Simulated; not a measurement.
# V_Mg-H in MgS (F-43m), charge +1, part 2 of 2

How does the lattice of MgS (F-43m) respond to V_Mg-H at charge +1, and which states lie at the filling edge? The model is a cell of 54 host atoms with 1 Mg taken out and 1 H put in.

Plane-wave PAW DFT, PBEsol; relaxation and single points of a defect supercell at fixed charge in a uniform background.

So far. Step 2 (Relaxation, PBEsol): Neighbours of the added atoms: H54: S30 1.36, S35 2.84, Mg46 3.10 Å.

### 3. Single point

Level of this step: plane-wave PAW DFT, PBEsol; single point of a charged defect supercell on the structure relaxed with PBEsol.

This run also reports how far each state near the gap is spread.

File qp1.point/input.yaml:

```yaml
crystal:
  checkpoint: "../qp1.relax_smeared.run"
  host: checkpoint
total_charge: 1
basis:
  ecutwfc: 420
  xc_grid: 2
hamiltonian:
  xc: pbesol
kpoints:
  mp_grid: { grid: [1, 1, 1], shift: [0.25, 0.25, 0.25] }
scf:
  occupations: { method: fermi_dirac, width: 0.01 }
  max_iter: 80
output:
  forces: true
  eigenvalues: true
  charged_corrections:
    epsilon: 4.14
    static_epsilon: 6.69
    defect_position: [0.333333, 0.666667, 0.666667]
  eigenstates: { localisation: true }
  populations: true
  band_densities: [{ bands: [v1, v1] }, { bands: [c1, c1] }]
  write_density: true
  write_potential: true
  volumetric_format: npy
checkpoint:
  read: "../qp1.relax_smeared.run"
  write: "../qp1.point.run"
  compress: false
  write_wavefunctions: false
  write_every: 100000
```

Command:

```bash
$ dft run input.yaml --threads 4 --pin off --max-ram 6594MiB --backend cpu --events-out ev --progress --plain --runs-dir out
```

Numbers of over 12 decimals in the logs are rounded to 6 here.

Log:

```text
[...]
crystal.checkpoint: the structure is that of <dir>, a `relax` run, at its step 8: its result, under pbesol at a charge of 1 e; 54 atoms read, 0 with a starting moment; crystal.structure_sha256 for this input is
[...]
Crystal: 54 atoms, lattice volume = 1218.435 Å³
Basis set: ecut = 420 eV, 23589 PW (Γ), exchange–correlation on 162×162×162 points (8 copies of the dense FFT grid, shifted against one another)
Bands: 265, of which v1, the nominal top of the filled ones, is band 211 counted from 1 (210 counted from 0)
Symmetry: 1 space group operations
[...]
k-points: 1
[...]
Stability of the state it starts from, as read at its close in the unpolarized treatment: not read negative (Ritz values of 1 − χ₀K, real part plus size of imaginary part, from 1.1 to 1.1, by its mixing steps under no symmetry)
[...]
SCF iter   1: F=—  HF=-73694.389946 eV  |F-HF|=—  |Δ(HF+E_count)|=         —  Δρ=2.00e-6  dr2=8.96e-8  ethr=6.71e-11  ⟨swp⟩=3.0  Hψ=647  notcnv=0
[...]
SCF iter   5: F=-73694.389946 eV  HF=-73694.389946 eV  |F-HF|=1.44e-9  |Δ(HF+E_count)|=   6.49e-9  Δρ=5.44e-7  dr2=9.32e-9  ethr=2.12e-11  ⟨swp⟩=6.0  Hψ=1271  notcnv=0
SCF 1 converged in 5 iterations: F = -73694.389946 eV  dr2 = 9.32e-9
[...]
SCF converged after 5 iterations
Free energy (F): -73694.389946 eV
[...]
Internal energy: -73694.388508 eV  (E = F + TS)
E sigma→0 (E₀):  -73694.389227 eV
Entropy (-TS):   -0.001437 eV (-0.027 meV/atom)
Fermi energy:    3.108232 eV
[...]
--- Forces (eV/Å), atoms counted from 1 ---
  atom   1  Mg    -0.00010806    -0.01070952    -0.00849542
  atom   2  S     -0.00126884     0.00236565     0.00428897
  [... 15 atoms left out ...]
  atom  18  S     -0.00028658    -0.01004855    -0.01267637
  [... 2 atoms left out ...]
  atom  21  Mg    -0.00487178    -0.00073705     0.00425173
  [... 1 atom left out ...]
  atom  23  Mg     0.00181509     0.00071201     0.00715135
  [... 6 atoms left out ...]
  atom  30  S     -0.01105048     0.00542816    -0.02124554
  atom  31  Mg     0.00765503     0.01203223    -0.00760509
  [... 1 atom left out ...]
  atom  33  Mg    -0.00440973    -0.00302157     0.00019777
  atom  34  S      0.01085045    -0.00188643    -0.00530945
  atom  35  S     -0.00654566    -0.00950658    -0.00038257
  [... 16 atoms left out ...]
  atom  52  Mg    -0.00402194    -0.00193601     0.00779059
  [... 1 atom left out ...]
  atom  54  H      0.01360886    -0.00323014     0.02003095
  max |Σ_I F_I| component: 2.94e-5 eV/Å
--- Charged-cell corrections in eV (Makov–Payne, q = +1.000 e, ε = 4.140 of the electrons, 6.690 with the ions) ---
[...]
E_corr1          = +0.470284  (monopole, q²α_M/2εL)
  F Makov-Payne    = n/a  (the rows are of the electrons' constant alone; dft place-levels tells what screens the charge)
[...]
--- Band table (eV) ---
[...]
--- Löwdin populations: 54 sites ---
  site symbol       q [e]
     0     Mg      8.5865
     1      S      7.2746
  [... 15 atoms left out ...]
    17      S      6.9509
  [... 2 atoms left out ...]
    20     Mg      8.5826
  [... 1 atom left out ...]
    22     Mg      8.5886
  [... 6 atoms left out ...]
    29      S      6.7324
    30     Mg      8.5915
  [... 1 atom left out ...]
    32     Mg      8.5822
    33      S      6.9751
    34      S      7.1174
  [... 16 atoms left out ...]
    51     Mg      8.5908
  [... 1 atom left out ...]
    53      H      0.8278
  spilling = 0.007512 (of n_electrons = 422.000000)
--- Band densities, each state counted as filled ---
  window                                       electrons  max residual (eV)  cut levels
  bands: [v1, v1]                               2.000000             1.1e-9           0
  bands: [c1, c1]                               2.000000             3.5e-7           0
```

It took 17 s on 4 threads of Arm Neoverse V2, shared host; peak memory 1.9 GiB; 64 s of CPU time.

From eigenstates.tsv, first k-point; energies on the run's zero. The participation number counts the atoms that a state is spread over, of 54; bands count from 0.

| spin | band | energy (eV) | occupation | participation | largest share on | share |
| --- | --- | --- | --- | --- | --- | --- |
| both | 205 | 2.724 | 2.00 | 28.6 | S24 | 0.06 |
| both | 206 | 2.785 | 2.00 | 20.4 | S35 | 0.12 |
| both | 207 | 2.798 | 2.00 | 22.2 | S35 | 0.11 |
| both | 208 | 2.930 | 2.00 | 20.9 | S35 | 0.08 |
| both | 209 | 2.953 | 2.00 | 17.8 | S35 | 0.15 |
| both | 210 | 3.057 | 1.99 | 5.8 | S35 | 0.37 |
| both | 211 | 3.160 | 0.01 | 6.7 | S18 | 0.26 |
| both | 212 | 6.689 | 0.00 | 53.2 | Mg36 | 0.02 |
| both | 213 | 7.334 | 0.00 | 48.8 | Mg13 | 0.04 |
| both | 214 | 7.343 | 0.00 | 48.5 | Mg9 | 0.03 |
| both | 215 | 7.365 | 0.00 | 48.7 | Mg9 | 0.04 |

Under PBEsol at one point at (¼, ¼, ¼), the highest filled state is spread over 6 of 54 atoms, and the lowest empty one, 0.10 eV above it, is spread over 7 of 54 atoms.

Valence electrons by atom (Löwdin), nearest atoms first, with the excess over far atoms of the same element, which can also hold differences between inequivalent host sites (the log counts sites from 0):

| atom | distance from the centre (Å) | electrons | excess |
| --- | --- | --- | --- |
| H54 | 1.23 | 0.828 | - |
| S35 | 2.27 | 7.117 | -0.134 |
| S30 | 2.58 | 6.732 | -0.519 |
| S34 | 2.71 | 6.975 | -0.276 |
| S18 | 3.04 | 6.951 | -0.300 |
| Mg31 | 3.87 | 8.591 | 0.005 |
| Mg52 | 3.92 | 8.591 | 0.004 |
| Mg23 | 3.93 | 8.589 | 0.002 |

Smooth density of the highest filled band in the ab plane at fractional z = 0.667, through the centre, with atoms of Mg and H within 0.45 Å of it.

Ten even steps from '0' (0.00 Å⁻³) to '9' (0.17 Å⁻³), each cell a mean:
```
0000000000000000000000000000000000
0000000000000000000000000000000000
0000000000000000000000000000000000
0000000000011000100000000000000000
0000000000125631110000000000000000
0000000000015994111000000000000000
0000000000002576200000000000000000
0000000000000123200000000000000000
0000000000000000000000000000000000
0000000000000000000000000000000000
0000000000000000000000000000000000
0000000000000000000000000000000000
0000000000000000000000000000000000
0000000000000000000000000000000000
0000000000000000000000000000000000
0000000000000000000000000000000000
0000000000000000000000000000000000
0000000000000000000000000000000000
0000000000000000000000000000000000
0000000000000000000000000000000000
0000000000000000000000000000000000
0000000000000000000000000000000000
0000000000000000000000000000000000
0000000000000000000000000000000000
```
Columns run along a (12.0 Å), rows up along b (12.0 Å). Atoms in or near the plane, at fractional coordinates: Mg at (0.99, 0.00), Mg at (0.00, 0.33), Mg at (0.99, 0.66), Mg at (0.34, 0.99), Mg at (0.33, 0.33), Mg at (0.66, 0.00), Mg at (0.68, 0.33), Mg at (0.66, 0.67), H at (0.38, 0.54).

Smooth density of the lowest empty band in the ab plane at fractional z = 0.667, through the centre, with atoms of Mg and H within 0.45 Å of it.

Values in units of 1e-2 Å⁻³, 13 rows by 16 columns, each cell a mean:
```
0.0 0.1 0.0 0.0 0.0 0.0 0.0 0.0 0.0 0.0 0.0 0.0 0.0 0.0 0.0 0.0
0.2 0.7 0.4 0.1 0.1 0.2 0.1 0.2 0.1 0.0 0.1 0.1 0.2 0.1 0.1 0.2
0.3 3.0 2.0 0.4 0.2 1.1 2.5 1.3 0.5 0.1 0.3 0.4 0.6 0.9 0.1 0.1
0.1 1.6 2.2 0.6 0.1 0.4 2.4 2.8 0.9 0.2 0.1 0.3 0.2 0.9 0.5 0.0
0.1 0.2 0.4 0.3 0.0 0.0 0.2 0.5 0.3 0.1 0.0 0.0 0.0 0.1 0.2 0.0
0.0 0.0 0.0 0.0 0.0 0.0 0.0 0.0 0.0 0.0 0.0 0.0 0.0 0.0 0.0 0.0
0.0 0.1 0.0 0.0 0.0 0.0 0.0 0.1 0.0 0.0 0.0 0.0 0.0 0.0 0.0 0.0
0.0 0.0 0.0 0.0 0.0 0.0 0.1 0.3 0.2 0.0 0.0 0.0 0.0 0.0 0.0 0.0
0.0 0.0 0.0 0.0 0.0 0.0 0.0 0.1 0.1 0.0 0.0 0.0 0.0 0.0 0.0 0.0
0.0 0.0 0.0 0.0 0.0 0.0 0.0 0.0 0.0 0.0 0.1 0.1 0.0 0.0 0.0 0.0
0.0 0.0 0.0 0.0 0.0 0.0 0.0 0.1 0.0 0.0 0.1 0.1 0.0 0.1 0.0 0.0
0.0 0.1 0.1 0.0 0.0 0.0 0.1 0.3 0.2 0.0 0.0 0.0 0.4 0.8 0.2 0.0
0.0 0.0 0.1 0.0 0.0 0.0 0.0 0.1 0.1 0.1 0.0 0.0 0.2 0.6 0.3 0.0
```
Columns run along a (12.0 Å), rows up along b (12.0 Å). Atoms in or near the plane, at fractional coordinates: Mg at (0.99, 0.00), Mg at (0.00, 0.33), Mg at (0.99, 0.66), Mg at (0.34, 0.99), Mg at (0.33, 0.33), Mg at (0.66, 0.00), Mg at (0.68, 0.33), Mg at (0.66, 0.67), H at (0.38, 0.54).

Electrostatic potential energy in the ab plane at fractional z = 0.667, through the centre, with atoms of Mg and H within 0.45 Å of it. With pseudopotentials it is smooth inside the atoms' cores, unlike the true potential.

Ten even steps from '0' (-63 eV) to '9' (9 eV), each cell a mean:
```
1268999998410489999986213799999974
7788999999875689999999877899999998
9999999999999899999999999999999999
9999999999999889999999999999999999
9999999999999767899999998888999999
9999999999999865789988899878999889
7899999999999987789864478999998755
1589999999999999999861016899998620
0378999999999999999985103799999851
6678999999999999999998767899999987
9899999999999889999999999999999999
9999999999999989999999999999999999
9987899999999988899999999878999999
9988789988899987899988899877899888
6899899985458998899985458998999864
0379999984003799999984003799999840
0158999997311589999997301689999973
6678999999876789999999876789999998
9999999999999999999999999999999999
9999999999999989999999999999999999
9987899999999877899999999888999999
9987789998899987799988899878899888
5899889987557998899874468999998743
0379999986102789999871015899999730
```
Columns run along a (12.0 Å; values clipped at the 3rd and 97th percentile), rows up along b (12.0 Å). Atoms in or near the plane, at fractional coordinates: Mg at (0.99, 0.00), Mg at (0.00, 0.33), Mg at (0.99, 0.66), Mg at (0.34, 0.99), Mg at (0.33, 0.33), Mg at (0.66, 0.00), Mg at (0.68, 0.33), Mg at (0.66, 0.67), H at (0.38, 0.54).

From the caveats of place-levels on the PBEsol run of this state at one point at (¼, ¼, ¼), each cut to its opening words:

- charge +1: how wide its charge is, is not read beside other atoms or cores, and a band state would take no correction
- charge +1: its alignment with the host at atomic sites is doubtful: the mean over the far sites moves by -0.1910 eV from their farther parts to their nearer, more than [...]

### 4. Summary of results

```
charge                                                                 : +1
total moment                                                           : none, the run has no spin polarisation
energy over the lowest state of this charge, uncorrected               : 0.21 eV
energy gained in the first finished relaxation of this state as set up : 1.43 eV, from the start as set up
largest displacement from the places given at the start                : 0.60 Å
atoms nearest to the centre                                            : H 1.23, S 2.27, S 2.58, S 2.71, S 3.04, Mg 3.87, Mg 3.92, Mg 3.93 Å
correction by place-levels, image charge and alignment (PBEsol)        : 0.01 eV
highest filled state at the first k-point                              : spread over 6 of 54 atoms
lowest empty state at the first k-point                                : 0.10 eV above it, spread over 7 of 54 atoms
```

**Reading.** At charge +1 the cell relaxes by 1.43 eV from its start (a figure that depends in part on that start) in its first finished relaxation; after the last one (PBEsol) atoms stand up to 0.60 Å from the places given at the start; at the first k-point the highest filled state is spread over 6 of 54 atoms and the lowest empty one lies 0.10 eV above it. place-levels (PBEsol) holds charge +1 at 2 μB (lowest) and 0 μB (0.17 eV over the lowest), and puts (+1/0) at 0.12 eV above the valence top, with a gap of 3.31 eV. Another run of this charge, with another spin or start, lies 0.21 eV lower under PBEsol at one point at (¼, ¼, ¼), so this is not the ground state. The energy fell by 1.430 eV from the randomly displaced start; against the sites as typed, S18 ends farthest off, by 0.60 Å, once the mean shift is taken out. Fixed occupations did not converge here, and a width of 0.01 eV did. What this leaves open: one k-point off the zone centre stands for the whole zone; PBEsol makes the gap too small and tends to spread out bound carriers.

[Logs are printed without paths, hosts, clocks, repeated set-up lines and the standing remarks that a program may print on its own settings, such as how far it seeks lower states.]

[Hosts, paths, dates, database ids (printed as entryN), source tags and the programs' standing remarks are cut or masked in the printed files.]

[A defect's name tells the site on which it was built; relaxed atoms can leave that site.]

[For some hosts the program warned that the k-mesh of the response run may be too coarse for force constants and the static dielectric constant; such warnings are not shown here.]
